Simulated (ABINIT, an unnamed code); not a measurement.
# NbC (Niobocarbide): from the cell to the phonon bands, part 4 of 4

Aim: the phonon dispersion of NbC (Niobocarbide), checked by a second program.

ABINIT 10.8.3; DFT PBEsol, scalar-relativistic, plane waves, PseudoDojo norm-conserving pseudopotentials.

So far, highest frequency (cm⁻¹): step 7 (dispersion) 662.

### Step 9. Cross-check with the unnamed code

A second program on the same cell, potentials, cutoff and meshes tests the implementation of the phonon response, not its convergence.

This step: DFT PBEsol, scalar-relativistic, plane waves, PseudoDojo norm-conserving pseudopotentials (unnamed code).

input.yaml reads:

```yaml
crystal:
  lattice:
    - [0.0, 2.2259292223, 2.2259292223]
    - [2.2259292223, 0.0, 2.2259292223]
    - [2.2259292223, 2.2259292223, 0.0]
  atoms:
    - { symbol: Nb, position: [0.0, 0.0, 0.0] }
    - { symbol: C, position: [0.5, 0.5, 0.5] }
kpoints:
  mp_grid: { grid: [10, 10, 10] }
hamiltonian:
  xc: pbesol
  pseudopotentials: { kind: nc, accuracy: standard }
scf:
  occupations: { method: gaussian, width: 0.27211 }
output:
  eigenvalues: true
basis:
  ecutwfc: 1006.821
phonons:
  method: dfpt
  qmesh: [2, 2, 2]
  temperatures: { t_max: 1000, t_step: 50 }
  qpath:
    path:
      - [[0.0, 0.0, 0.0], [0.5, 0.0, 0.5], [0.625, 0.25, 0.625]]
      - [[0.375, 0.375, 0.75], [0.0, 0.0, 0.0], [0.5, 0.5, 0.5], [0.5, 0.25, 0.75], [0.5, 0.0, 0.5]]
    npoints: 10
  electrical_resistivity: { temperatures: [77, 300], mesh: [20, 20, 20] }
```

Run with:

```
$ dft run input.yaml --threads 4 --pin off --max-ram 16384MiB --backend cpu --events-out ev --progress --plain --runs-dir out
```

Numbers of over 12 decimals in the logs are rounded to 6 here.

The program printed:

```text
Warning: basis.ecutwfc = 1006.821 eV is below the records' recommended 1115.666836 eV, and the density's cutoff is lower with it unless basis.ecutrho_ratio is high enough to keep the records' density cutoff: compare with a run at a higher cutoff
Engine: dft, x86_64-unknown-linux-gnu
Pseudopotentials: kind: nc
Pseudopotential: Nb, nc, valence charge 13, recommended cutoff 1115.666836 eV (normal), Nb.nc.paw (PseudoDojo's, or run here from an input of PseudoDojo's; its table is named by hamiltonian.pseudopotentials.accuracy)
Pseudopotential: C, nc, valence charge 4, recommended cutoff 1115.666836 eV (normal), C.nc.paw (PseudoDojo's, or run here from an input of PseudoDojo's; its table is named by hamiltonian.pseudopotentials.accuracy)
Functional definition: PBEsol
  exchange = pbesol_x
  correlation = pbesol_c
Crystal: 2 atoms, lattice volume = 22.058 Å³
Basis set: ecut = 1006.821 eV, 1639 PW (Γ), exchange–correlation on 72×72×72 points (8 copies of the dense FFT grid, shifted against one another)
Bands: 13, of which v1, the nominal top of the filled ones, is band 9 counted from 1 (8 counted from 0)
Symmetry: 48 space group operations
k-points: 47 of 1000
Non-local potential: Nb, projectors of the file, l = 0: 2, l = 1: 2, l = 2: 2
Non-local potential: C, projectors of the file, l = 0: 2, l = 1: 2
Initial density: superposition of atomic densities (chi_scale 0.1, normalization cell, long waves kept (reshape's long-wave potential 0.00 eV rms))
Initial wavefunctions: pseudopotential atomic-orbital guess
Functional: x = pbesol(κ = 0.804, μ = 0.123457), c = pbesol(β = 0.046)
SCF iter   1: F=—  HF=-1860.805562 eV  |F-HF|=—  |Δ(HF+E_count)|=         —  Δρ=1.64e-1  dr2=8.48e0  ethr=3.10e-3  ⟨swp⟩=6.2  Hψ=8722  notcnv=0
automatic band count: the SCF goes on with 17 bands, as 13 were too few: they end inside the smearing window of the response
preconditioner: auto → none  [insulator: Δε(μ)=0.330 eV  Ē_g=24.454 eV  σ=0.272 eV  W_gap=0.53  n_scr=8 (ndim 8)  ℏωp=30.6 eV  f_vac=0.000  D(μ)=0.53/eV (n_scr^D=0)  ε∞_Penn≈2.6]
SCF iter   2: F=—  HF=-1859.868970 eV  |F-HF|=—  |Δ(HF+E_count)|=   9.37e-1  Δρ=1.40e-1  dr2=5.33e0  ethr=3.10e-3  ⟨swp⟩=4.4  Hψ=2162  notcnv=0  defer=151
SCF iter   3: F=—  HF=-1858.650572 eV  |F-HF|=—  |Δ(HF+E_count)|=    1.22e0  Δρ=2.40e-2  dr2=7.64e-2  ethr=3.10e-3  ⟨swp⟩=3.4  Hψ=1783  notcnv=0  defer=139
SCF iter   4: F=—  HF=-1858.723971 eV  |F-HF|=—  |Δ(HF+E_count)|=   7.34e-2  Δρ=3.25e-2  dr2=2.77e-1  ethr=4.50e-4  ⟨swp⟩=2.3  Hψ=1591  notcnv=0  defer=139  recentre
SCF iter   5: F=—  HF=-1858.631315 eV  |F-HF|=—  |Δ(HF+E_count)|=   9.27e-2  Δρ=5.34e-3  dr2=2.47e-3  ethr=4.50e-4  ⟨swp⟩=2.1  Hψ=1300  notcnv=0  defer=139
SCF iter   6: F=—  HF=-1858.630991 eV  |F-HF|=—  |Δ(HF+E_count)|=   3.24e-4  Δρ=1.89e-3  dr2=5.19e-4  ethr=1.46e-5  ⟨swp⟩=1.0  Hψ=790  notcnv=0  defer=139
SCF iter   7: F=—  HF=-1858.630857 eV  |F-HF|=—  |Δ(HF+E_count)|=   1.34e-4  Δρ=3.07e-4  dr2=1.38e-5  ethr=3.05e-6  ⟨swp⟩=2.6  Hψ=1077  notcnv=0  defer=139
SCF iter   8: F=—  HF=-1858.630854 eV  |F-HF|=—  |Δ(HF+E_count)|=   3.21e-6  Δρ=2.50e-5  dr2=9.89e-8  ethr=8.13e-8  ⟨swp⟩=2.6  Hψ=1090  notcnv=0  defer=139
SCF iter   9: F=—  HF=-1858.630850 eV  |F-HF|=—  |Δ(HF+E_count)|=   3.22e-6  Δρ=1.69e-6  dr2=5.48e-10  ethr=5.82e-10  ⟨swp⟩=2.9  Hψ=1186  notcnv=0  defer=138
SCF iter  10: F=-1858.630850 eV  HF=-1858.630850 eV  |F-HF|=9.09e-13  |Δ(HF+E_count)|=  2.84e-10  Δρ=1.30e-7  dr2=1.73e-12  ethr=1.00e-12  ⟨swp⟩=14.5  Hψ=6268  notcnv=0
SCF 1 converged in 10 iterations: F = -1858.630850 eV  dr2 = 1.73e-12
phonons: the bands overlap, so this run is a metal and interpolates without the dipole-dipole term. If the crystal is really an insulator or semiconductor, its LO-TO splitting is missing
NSCF: frozen V_eff on 47 k-points
NSCF: frozen V_eff on 102 k-points
DFPT response loops at q = (0, 0, 0) (fractional): preconditioner auto → Kerker (q_TF=auto, 2.612 Å⁻¹) (partly filled bands, converged f_vac=0.000); β = 1.00, the filter's whole step (`scf.mixing.beta` (0.50) is not read by the response loops under this deck's `scf.mixing.preconditioner`; to damp them name `kerker` or `kerker_dos`, under which they read `scf.mixing.beta`, and type it under 1.00, their step now; both keys bind the ground state too); Broyden in place of MSR1
NSCF: frozen V_eff on 564 k-points
DFPT response loops at q = (0, 0, -0.5) (fractional): mixed as the last ones told, above
NSCF: frozen V_eff on 342 k-points
DFPT response loops at q = (0, -0.5, -0.5) (fractional): mixed as the last ones told, above
Bands: 17, of which v1, the nominal top of the filled ones, is band 9 counted from 1 (8 counted from 0)
SCF iter   1: F=—  HF=-1860.805562 eV  |F-HF|=—  |Δ(HF+E_count)|=         —  Δρ=1.64e-1  dr2=8.48e0  ethr=3.10e-3  ⟨swp⟩=6.2  Hψ=4969  notcnv=0
SCF iter   2: F=—  HF=-1859.868970 eV  |F-HF|=—  |Δ(HF+E_count)|=   9.37e-1  Δρ=1.40e-1  dr2=5.33e0  ethr=3.10e-3  ⟨swp⟩=4.4  Hψ=2162  notcnv=0  defer=151
SCF iter   3: F=—  HF=-1858.650572 eV  |F-HF|=—  |Δ(HF+E_count)|=    1.22e0  Δρ=2.40e-2  dr2=7.64e-2  ethr=3.10e-3  ⟨swp⟩=3.4  Hψ=1783  notcnv=0  defer=139
SCF iter   4: F=—  HF=-1858.723971 eV  |F-HF|=—  |Δ(HF+E_count)|=   7.34e-2  Δρ=3.25e-2  dr2=2.77e-1  ethr=4.50e-4  ⟨swp⟩=2.3  Hψ=1591  notcnv=0  defer=139  recentre
SCF iter   5: F=—  HF=-1858.631315 eV  |F-HF|=—  |Δ(HF+E_count)|=   9.27e-2  Δρ=5.34e-3  dr2=2.47e-3  ethr=4.50e-4  ⟨swp⟩=2.1  Hψ=1300  notcnv=0  defer=139
SCF iter   6: F=—  HF=-1858.630991 eV  |F-HF|=—  |Δ(HF+E_count)|=   3.24e-4  Δρ=1.89e-3  dr2=5.19e-4  ethr=1.46e-5  ⟨swp⟩=1.0  Hψ=790  notcnv=0  defer=139
SCF iter   7: F=—  HF=-1858.630857 eV  |F-HF|=—  |Δ(HF+E_count)|=   1.34e-4  Δρ=3.07e-4  dr2=1.38e-5  ethr=3.05e-6  ⟨swp⟩=2.6  Hψ=1077  notcnv=0  defer=139
SCF iter   8: F=—  HF=-1858.630854 eV  |F-HF|=—  |Δ(HF+E_count)|=   3.21e-6  Δρ=2.50e-5  dr2=9.89e-8  ethr=8.13e-8  ⟨swp⟩=2.6  Hψ=1090  notcnv=0  defer=139
SCF iter   9: F=—  HF=-1858.630850 eV  |F-HF|=—  |Δ(HF+E_count)|=   3.22e-6  Δρ=1.69e-6  dr2=5.48e-10  ethr=5.82e-10  ⟨swp⟩=2.9  Hψ=1186  notcnv=0  defer=138
SCF iter  10: F=-1858.630850 eV  HF=-1858.630850 eV  |F-HF|=1.14e-12  |Δ(HF+E_count)|=  2.84e-10  Δρ=1.32e-7  dr2=1.77e-12  ethr=1.00e-12  ⟨swp⟩=2.9  Hψ=2608  notcnv=0
SCF 2 converged in 10 iterations: F = -1858.630850 eV  dr2 = 1.77e-12
NSCF: frozen V_eff on 256 k-points
SCF converged after 10 iterations
Free energy (F): -1858.630850 eV
Harris-Foulkes:  -1858.630850 eV  (|F-HF|=9.09e-13)
Internal energy: -1858.612056 eV  (E = F + TS)
E sigma→0 (E₀):  -1858.621453 eV
Entropy (-TS):   -0.018795 eV (-9.397 meV/atom)
Fermi energy:    19.107559 eV
--- Per-component energies (eV) ---
  E_band       = -27.112561
  E_kinetic    = 601.845321
  E_local      = -898.436678  (includes V_loc(G=0)·N_el)
  E_nonlocal   = 207.296088
  E_hartree    = 197.682821
  E_xc         = -411.950652
  E_vxc        = -333.182924  (∫ρ·V_xc dr)
  E_ewald      = -1555.048956
  E_smearing   = -0.018795  (= −TS)
  E_closure    = 0.000000  (closes the sum)
  Σ components = -1858.630850   (vs F -1858.630850, Δ=0.00e0)
--- Band table (eV; the first three rows and the last of 47) ---
  k-point 0: bands = [... 5 lower, 17.7572, 17.7572, 17.7572, 18.9071, 18.9071, 18.9071, 19.4732, 19.4732, ... 4 higher]
  k-point 1: bands = [... 5 lower, 16.7844, 17.1587, 17.1587, 18.2718, 18.2718, 19.4041, 21.2170, 21.2170, ... 4 higher]
  k-point 2: bands = [... 5 lower, 15.1964, 15.8066, 15.8066, 18.8755, 18.8755, 19.9706, 23.4159, 23.4159, ... 4 higher]
  k-point 46: bands = [... 5 lower, 14.6199, 14.6697, 14.7963, 19.8923, 21.3825, 22.4317, 23.9785, 25.0051, ... 4 higher]
--- Phonons (Γ-DFPT): 2 representative perturbations + reference (Σ response iterations 7) ---
  ASR residual: 2.569e-4 → 0.000e0 eV/Å²; symmetrization residual: 1.198e-7 eV/Å²
  ASR residual per site (eV/Å²): 2.57e-4 7.19e-5
  Γ frequencies (cm⁻¹): 0.00 0.00 0.00 542.42 542.42 542.42
--- Phonons (arbitrary-q DFPT): 3 irreducible q on the 2×2×2 mesh ---
  q = [0.0000, 0.0000, 0.0000] (star 1, of the zone-centre solve; hermiticity 2.08e-8, symmetrization 5.40e-15): 0.00 0.00 0.00 542.42 542.42 542.42
  q = [0.0000, 0.0000, -0.5000] (star 4, 2 solved perturbations on 282 of 1000 k-point pairs; hermiticity 3.01e-14, symmetrization 6.70e-14): 118.98 118.98 166.34 599.12 599.12 661.67
  q = [0.0000, -0.5000, -0.5000] (star 3, 4 solved perturbations in 546 linear systems a pass and spin channel, the states on 171 of 1000 k-point pairs; hermiticity 7.61e-10, symmetrization 2.73e-14, the responses' own estimated error 2.0e-7 eV/Å²): 209.43 209.43 244.61 555.95 555.95 596.52
  sum rule: each row above includes the acoustic sum rule's correction from the zone centre's row sums; it moved no ω² by more than (1.28 cm⁻¹)²
  mesh force constants: q→R imaginary residual 2.35e-17; ASR residual 2.569e-4 → 0.000e0 eV/Å²; symmetrization residual 1.954e-14 eV/Å²
  interpolated dispersion: 62 rows × 6 modes
  density of states and harmonic sums: on the 24×24×24 q-mesh, interpolated from the force constants of a 2×2×2 supercell (no non-analytic term)
  largest difference from the sums on the solved wave vectors: F 5.41e-2 eV, S 8.64e-5 and C_V 3.23e-5 eV/K
  zero-point energy: 0.140727 eV/cell   skipped modes (ω ≤ 0): 3   left out of the sums: 3.62e-5 of the cell's modes: C_V's classical limit lies that fraction below 3 k_B per atom; for a crystal, a wire or a layer, F and S can be off by more, and a phonons.interpolated_qmesh denser along its periods is the remedy for the sampling
--- Electrical resistivity: potentials and phonons of a 2×2×2 supercell ---
  scattering by harmonic phonons alone, with no dipole-dipole term; scattering by other electrons, impurities, surfaces and spin disorder is left out, and so is spin–orbit coupling
  the resistivity is that of a variational response, whose dependence on the energy is improved iteratively
  at the Fermi level of each mesh (of a tensor a third of its trace):
           mesh   spin    states/(eV spin)  plasma energy (eV)         λ      λ_tr    ħω_log (meV)
       20×20×20                     0.3567              7.5169    0.8468    1.0153          26.849
       10×10×10                     0.3484              7.3987    0.8141    0.9808          26.597
          5×5×5                     0.3958              6.9735    0.9026    1.0904          26.715
  resistivity on the deck's mesh, µΩ·cm:
     T (K)       trace/3  mesh converged            xx            yy            zz    lowest order   relaxation time
     77.00      1.5501e0             yes      1.5501e0      1.5501e0      1.5501e0        2.0712e0          1.4591e0
    300.00      1.8061e1             yes      1.8061e1      1.8061e1      1.8061e1        1.8679e1          1.5358e1
  mean free path at 77 K (of a tensor a third of its trace): 56.3 nm by what each carries, 46.2 by the Fermi surface alone
  Hall coefficient in a weak field at 77 K (a third of the trace): -9.482e-11 m³/C (as a tensor it moves by 5.5 % between the two finest meshes); by each state's relaxation time: -9.960e-11 m³/C; by a constant relaxation time: -8.538e-11 m³/C
  mean free path at 300 K (of a tensor a third of its trace): 4.07 nm by what each carries, 3.96 by the Fermi surface alone
  Hall coefficient in a weak field at 300 K (a third of the trace): -6.992e-11 m³/C (as a tensor it moves by 6.3 % between the two finest meshes); by each state's relaxation time: -8.525e-11 m³/C; by a constant relaxation time: -8.505e-11 m³/C
  the resistivity times a path that all electrons share, by the Fermi surface of the deck's mesh alone (a third of the trace): 7.160e-16 Ω·m²
  not converged in the mesh (λ; λ_tr): between neighbouring meshes, the two finest first, λ moves by 3.86 % and 10.88 %, λ_tr by 3.39 % and 11.17 % and the resistivity by up to 1.06 % and 25.27 %; an estimate, no bound, puts it up to 1.1e-7 % above the Boltzmann equation's exact value after up to 5 iterations (at most 30 are made, fewer where the estimate is under 1.0e-6 % of each spin channel's own resistivity)
  vibrations of 8 cells: unjudged by the run; compare a larger repeat
  the changes of the potential over all sites missed a rigid shift's by 0.00 % (the site terms' by 0.00 %)
  between the force constants' wavevectors the phonons are obtained by Fourier interpolation alone: along a vector of fewer than three repeats the shortest translation of the supercell is 6.296 Å, and under 7.500 Å the phonon self-energy is left out by default: enlarge phonons.supercell (under dfpt, phonons.qmesh)
```

The job ended after 28 s (4 threads of AMD EPYC 9R45, shared host; peak memory 1.1 GiB).

Read from the output:

- sum-rule residual before enforcement: 2.57e-4 eV/Å²
- highest optical zone-centre mode (no LO-TO term): 542.4 cm⁻¹
- lowest optical zone-centre mode: 542.4 cm⁻¹

### Step 10. The two compared: ABINIT PseudoDojo and the unnamed code, PseudoDojo

Numbers from this step:

```yaml
root_mean_square_difference: 0.11 cm⁻¹
largest_difference: 0.17 cm⁻¹
root_mean_square_difference_on_the_path: 0.1 cm⁻¹
largest_difference_on_the_path: 0.1 cm⁻¹
```

The 12 of 15 modes that differ most. Frequencies side by side:

| q (reciprocal lattice) | mode | ABINIT PseudoDojo (cm⁻¹) | unnamed code, PseudoDojo (cm⁻¹) |
| --- | --- | --- | --- |
| 0 0 0 | 4 | 542.5 | 542.4 |
| 0 0 0 | 5 | 542.5 | 542.4 |
| 0 0 0 | 6 | 542.5 | 542.4 |
| 0.5 0 0 | 1 | 119 | 119 |
| 0.5 0 0 | 3 | 166.3 | 166.3 |
| 0.5 0 0 | 4 | 599.3 | 599.1 |
| 0.5 0 0 | 5 | 599.3 | 599.1 |
| 0.5 0 0 | 6 | 661.8 | 661.7 |
| 0.5 0.5 0 | 3 | 244.6 | 244.6 |
| 0.5 0.5 0 | 4 | 556.1 | 556 |
| 0.5 0.5 0 | 5 | 556.1 | 556 |
| 0.5 0.5 0 | 6 | 596.6 | 596.5 |

The interpolated bands of the two lie on top of each other.

At the solved wavevectors the largest difference (acoustic modes at Γ apart) is 0.03 % of the highest mode.

### Step 11. What came out

| Item | Value |
| --- | --- |
| space group after relaxation | Fm-3m |
| volume per atom | 11.0 Å³ |
| highest optical zone-centre mode (no LO-TO term) | 542.5 cm⁻¹ |
| q mesh | 2×2×2 |
| lowest mode on the q mesh (acoustic ones at the zone centre apart) | 119.0 cm⁻¹ |
| imaginary modes on the q mesh | none |
| largest difference from the unnamed code, PseudoDojo | 0.17 cm⁻¹ |

NbC (Niobocarbide) is dynamically stable on the 2×2×2 mesh; its spectrum reaches 662 cm⁻¹. At the PBEsol level the optical modes of NbC (Niobocarbide) at the zone centre lie at 543 cm⁻¹. The base run prints -0.77 GPa, mostly the error of a finite basis; the relaxation, with a smoothed and higher cutoff, had brought the cell to rest. ABINIT PseudoDojo and the unnamed code, PseudoDojo agree to 0.17 cm⁻¹ (0.03 % of the highest mode compared) on all solved modes but the acoustic ones at Γ, without the LO-TO term. These are harmonic frequencies at zero temperature: anharmonic shifts and linewidths and thermal expansion are left out. In a metal the frequencies hang on the k mesh and the smearing, most of all near Kohn anomalies. The runs are without spin polarisation, although the cell has an odd electron count or an open d or f shell, so a magnetic state was not tested. The unnamed code warns that the cutoff lies 10 % under the one recommended for these files; agreement at one cutoff is not convergence. Electron-phonon sums were run after this but are left out, since no second program bore their λ out within 30 %; a λ that a log prints is not taken as a result. The q mesh stands for a supercell only 6.3 Å across, so branches between the solved wavevectors are rough.

[Host names and launcher messages were left out of these logs when they were recorded.]

[Logs are printed without paths, hosts, clocks, repeated set-up lines and the standing remarks that a program may print on its own settings, such as how far it seeks lower states.]

[Hosts, paths, dates, database ids (printed as entryN), source tags and the programs' standing remarks are cut or masked in the printed files.]
